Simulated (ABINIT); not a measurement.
# RbCl (Pm-3m): G0W0 in ABINIT against the wavefunction cutoff in GW, part 2 of 2

Aim: move the wavefunction cutoff in GW of a G0W0 run on RbCl (Pm-3m) over a wide range.

ABINIT 10.8.3; LDA and many-body steps on it, plane waves. Known limits of the many-body steps: not at the basis limit; no spin-orbit coupling; coarse k mesh.

So far. Step 2 (Screening, 2×2×2 mesh, 33 bands, screening to 106.1 eV): Local fields lower ε∞ by 14 %. On a Γ-centred mesh this coarse the value itself is usually too large, while a short band sum pulls it down. Step 5 (12 Ha): The gap on the mesh goes from 4.52 eV to 7.26 eV, a correction of +2.74 eV.

### 6. Screening, 2×2×2 mesh, 33 bands, screening to 106.1 eV

This step: RPA screening on LDA, plane waves, norm-conserving pseudopotentials.

run.abi reads:

```
acell 3*1.0 Angstrom
rprim 
  3.935970510000 0.000000000000 0.000000000000
  0.000000000000 3.935970510000 0.000000000000
  0.000000000000 0.000000000000 3.935970510000
ntypat 2
znucl 37 17
natom 2
typat 1 2
xred 
  0.000000000000 0.000000000000 0.000000000000
  0.500000000000 0.500000000000 0.500000000000
pp_dirpath "pseudos"
pseudos "Rb.upf, Cl.upf"
ecut 24
ngkpt 2 2 2
nshiftk 1
shiftk 0 0 0
kptopt 1
chksymbreak 0
istwfk *1
occopt 1
irdwfk 1
optdriver 3
nband 33
ecuteps 3.9
inclvkb 2
awtr 1
symchi 1
ecutwfn 18
indata_prefix "in"
outdata_prefix "out"
tmpdata_prefix "tmp"
```

Launch:

```
OMP_NUM_THREADS=1 mpirun -n 4 abinit run.abi > log
```

The program printed:

```text
.Version 10.8.3 of ABINIT. v10.8.2 released Aug 2026.

 Symmetries : space group Pm -3 m (#221); Bravais cP (primitive cubic)
[... echo of the input left out ...]
== DATASET  1 ==================================================================
-   mpi_nproc: 4, omp_nthreads: 1 (-1 if OMP is not activated)

--- !DatasetInfo
iteration_state: {dtset: 1, }
dimensions: {natom: 2, nkpt: 4, mband: 33, nsppol: 1, nspinor: 1, nspden: 1, mpw: 1510, }
cutoff_energies: {ecut:  18.0, pawecutdg:  -1.0, }
[...]
--------------------------------------------------------------------------------
[... chi0 elements left out ...]
 For q-point:  0.000010 0.000020 0.000030
  dielectric constant =   3.1268
  dielectric constant without local fields =   3.6164

  Average fulfillment of the sum rule on Im[epsilon] for q-point    1 :     47.42  [%]
[... wings left out ...]
  q-point number  2        q = ( 0.500000, 0.000000, 0.000000) [r.l.u.]
--------------------------------------------------------------------------------
[... chi0 elements left out ...]
  Average fulfillment of the sum rule on Im[epsilon] for q-point    2 :     63.95  [%]

 [... 2 further q-points ...]
```

Elapsed: 2.1 s, on 4 MPI ranks of Arm Neoverse V2, shared host; peak memory 0.09 GiB; 8.2 s of CPU time.

Numbers from this step:

* ε∞ with local fields, on this mesh, along the program's q direction: 3.127
* the same without local fields: 3.616
* plasma frequency: 19.02 eV
* plane waves in the screening matrix: 147

### 7. 18 Ha

This step: G0W0 on LDA, plane waves, norm-conserving pseudopotentials.

Edit run.abi of step 6 so:

```diff
@@ -23,8 +23,17 @@
 irdwfk 1
-optdriver 3
+optdriver 4
 nband 33
+gwcalctyp 0
+ecutsigx 18
+symsigma 1
+nkptgw 2
+kptgw 
+  0.5000000000 0.5000000000 0.0000000000
+  0.0000000000 0.0000000000 0.0000000000
+bdgw 
+  6 10
+  6 11
 ecuteps 3.9
-inclvkb 2
-awtr 1
-symchi 1
+irdscr 1
+ppmodel 1
 ecutwfn 18
```

The program printed:

```text
.Version 10.8.3 of ABINIT. v10.8.2 released Aug 2026.

 Symmetries : space group Pm -3 m (#221); Bravais cP (primitive cubic)
[... echo of the input left out ...]
== DATASET  1 ==================================================================
-   mpi_nproc: 4, omp_nthreads: 1 (-1 if OMP is not activated)

--- !DatasetInfo
iteration_state: {dtset: 1, }
dimensions: {natom: 2, nkpt: 4, mband: 33, nsppol: 1, nspinor: 1, nspden: 1, mpw: 1510, }
cutoff_energies: {ecut:  18.0, pawecutdg:  -1.0, }
[...]
Band     E0 <VxcDFT>   SigX SigC(E0)      Z dSigC/dE  Sig(E)    E-E0       E
[...]
10   5.467  -8.182  -3.334  -2.714   0.861  -0.161  -6.344   1.838   7.305
       11   5.467  -8.182  -3.334  -2.714   0.861  -0.161  -6.344   1.838   7.305

== END DATASET(S) ==============================================================
================================================================================

 -outvars: echo values of variables after computation  --------
           etotal      0.0000000000E+00
            nband          33
             nkpt           4
          spgroup         221
 [... the other variables as echoed above ...]

 Calculation completed.
```

The job ended after 2.4 s (4 MPI ranks; peak memory 0.09 GiB).

This step gave:

- G0W0 gap on the points computed: 7.262 eV
- starting gap on the mesh: 4.524 eV
- k of the valence top: 0.5, 0.5, 0
- k of the conduction bottom: 0, 0, 0
- least direct G0W0 gap on the computed points: 7.352 eV

Against the run before, the gap moves by −0.002 eV.

### 8. Screening, 2×2×2 mesh, 33 bands, screening to 106.1 eV

This step: RPA screening on LDA, plane waves, norm-conserving pseudopotentials.

Edit run.abi of step 7 so:

```diff
@@ -23,18 +23,8 @@
 irdwfk 1
-optdriver 4
+optdriver 3
 nband 33
-gwcalctyp 0
-ecutsigx 18
-symsigma 1
-nkptgw 2
-kptgw 
-  0.5000000000 0.5000000000 0.0000000000
-  0.0000000000 0.0000000000 0.0000000000
-bdgw 
-  6 10
-  6 11
 ecuteps 3.9
-irdscr 1
-ppmodel 1
-ecutwfn 18
+inclvkb 2
+awtr 1
+symchi 1
 indata_prefix "in"
```

The program printed:

```text
.Version 10.8.3 of ABINIT. v10.8.2 released Aug 2026.

 Symmetries : space group Pm -3 m (#221); Bravais cP (primitive cubic)
[... echo of the input left out ...]
== DATASET  1 ==================================================================
-   mpi_nproc: 4, omp_nthreads: 1 (-1 if OMP is not activated)

--- !DatasetInfo
iteration_state: {dtset: 1, }
dimensions: {natom: 2, nkpt: 4, mband: 33, nsppol: 1, nspinor: 1, nspden: 1, mpw: 2360, }
cutoff_energies: {ecut:  24.0, pawecutdg:  -1.0, }
[...]
--------------------------------------------------------------------------------
[... chi0 elements left out ...]
 For q-point:  0.000010 0.000020 0.000030
  dielectric constant =   3.1266
  dielectric constant without local fields =   3.6157

  Average fulfillment of the sum rule on Im[epsilon] for q-point    1 :     47.42  [%]
[... wings left out ...]
  q-point number  2        q = ( 0.500000, 0.000000, 0.000000) [r.l.u.]
--------------------------------------------------------------------------------
[... chi0 elements left out ...]
  Average fulfillment of the sum rule on Im[epsilon] for q-point    2 :     63.95  [%]

 [... 2 further q-points ...]
```

Wall time 2.2 s (4 MPI ranks); peak memory 0.09 GiB; 8.5 s of CPU time.

Numbers from this step:

- ε∞ with local fields, on this mesh, along the program's q direction: 3.127
- the same without local fields: 3.616
- plasma frequency: 19.02 eV
- plane waves in the screening matrix: 147

### 9. 24 Ha

This step: G0W0 on LDA, plane waves, norm-conserving pseudopotentials.

Edit run.abi of step 8 so:

```diff
@@ -23,8 +23,17 @@
 irdwfk 1
-optdriver 3
+optdriver 4
 nband 33
+gwcalctyp 0
+ecutsigx 24
+symsigma 1
+nkptgw 2
+kptgw 
+  0.5000000000 0.5000000000 0.0000000000
+  0.0000000000 0.0000000000 0.0000000000
+bdgw 
+  6 10
+  6 11
 ecuteps 3.9
-inclvkb 2
-awtr 1
-symchi 1
+irdscr 1
+ppmodel 1
 indata_prefix "in"
```

The program printed:

```text
.Version 10.8.3 of ABINIT. v10.8.2 released Aug 2026.

 Symmetries : space group Pm -3 m (#221); Bravais cP (primitive cubic)
[... echo of the input left out ...]
== DATASET  1 ==================================================================
-   mpi_nproc: 4, omp_nthreads: 1 (-1 if OMP is not activated)

--- !DatasetInfo
iteration_state: {dtset: 1, }
dimensions: {natom: 2, nkpt: 4, mband: 33, nsppol: 1, nspinor: 1, nspden: 1, mpw: 2360, }
cutoff_energies: {ecut:  24.0, pawecutdg:  -1.0, }
[...]
Band     E0 <VxcDFT>   SigX SigC(E0)      Z dSigC/dE  Sig(E)    E-E0       E
[...]
10   5.467  -8.181  -3.334  -2.714   0.861  -0.161  -6.344   1.838   7.305
       11   5.467  -8.181  -3.334  -2.714   0.861  -0.161  -6.344   1.838   7.305

== END DATASET(S) ==============================================================
================================================================================

 -outvars: echo values of variables after computation  --------
           etotal      0.0000000000E+00
            nband          33
             nkpt           4
          spgroup         221
 [... the other variables as echoed above ...]

 Calculation completed.
```

Elapsed: 2.5 s, on 4 MPI ranks; peak memory 0.11 GiB; 9.5 s of CPU time.

Numbers from this step:

```yaml
g0w0_gap_on_the_points_computed: 7.261 eV
starting_gap_on_the_mesh: 4.524 eV
k_of_the_valence_top: 0.5, 0.5, 0
k_of_the_conduction_bottom: 0, 0, 0
least_direct_g0w0_gap_on_the_computed_points: 7.352 eV
```

Against the run before, the gap moves by −0.001 eV.

### 10. The runs together

Times are wall times on 4 MPI ranks of Arm Neoverse V2, shared host, good to a factor of about two. A run's time includes the screening step that it read.

```csv
run,mesh,bands,screening cutoff (eV),DFT gap (eV),gap on the mesh (eV),direct (eV),ε∞ used,time
7.2 Ha,2×2×2,33,106.1,4.524,7.205,7.296,3.15,4 s
12 Ha,2×2×2,33,106.1,4.524,7.264,7.355,3.13,4.2 s
18 Ha,2×2×2,33,106.1,4.524,7.262,7.352,3.13,4.5 s
24 Ha,2×2×2,33,106.1,4.524,7.261,7.352,3.13,4.7 s
```

### 11. Summary of results

```json
{
 "7.2 Ha": "7.205 eV",
 "12 Ha": "7.264 eV",
 "18 Ha": "7.262 eV",
 "24 Ha": "7.261 eV",
 "known limits": "not at the basis limit; no spin-orbit coupling; coarse k mesh"
}
```

**Reading.** The setting moved: wavefunction cutoff in GW. From 7.2 Ha to 24 Ha the gap moves by +0.06 eV. It holds to 0.03 eV from 12 Ha on. Bands and screening cutoff are coupled, so a series along one setting does not show full convergence. The exchange cutoff follows the wavefunction cutoff here. Bands and cutoff are finite, so the gap is not at the basis limit. The miss can reach some tenths of an eV and take either sign; the mesh is an error of its own. In the G0W0 runs levels were corrected at 2 k points alone, so a gap called «on the mesh» is the least over those, and an edge elsewhere would be missed. The 2×2×2 mesh is coarse for this cell, which bears on the long-range parts of exchange and screening. The many-body steps are scalar-relativistic: spin-orbit coupling is not in them.

[Paths, hosts, dates, memory and timing lines, banners, echoed tables and standing remarks are left out of the program output.]

[Logs are printed without paths, hosts, clocks, repeated set-up lines and the standing remarks that a program may print on its own settings, such as how far it seeks lower states.]

[Runs of the session that timed out or met a known fault of the program may be left out.]

[Hosts, paths, dates, database ids (printed as entryN), source tags and the programs' standing remarks are cut or masked in the printed files.]

[G0W0 gaps are taken among the corrected bands and points alone; a level outside them can change the order at an edge.]

[Where the unnamed code stands beside ABINIT at settings called matched, ABINIT's density can come from a denser mesh and the files from another edition; pairs whose starting gaps differed by over 0.03 eV were left out, so agreement reads better than it is.]
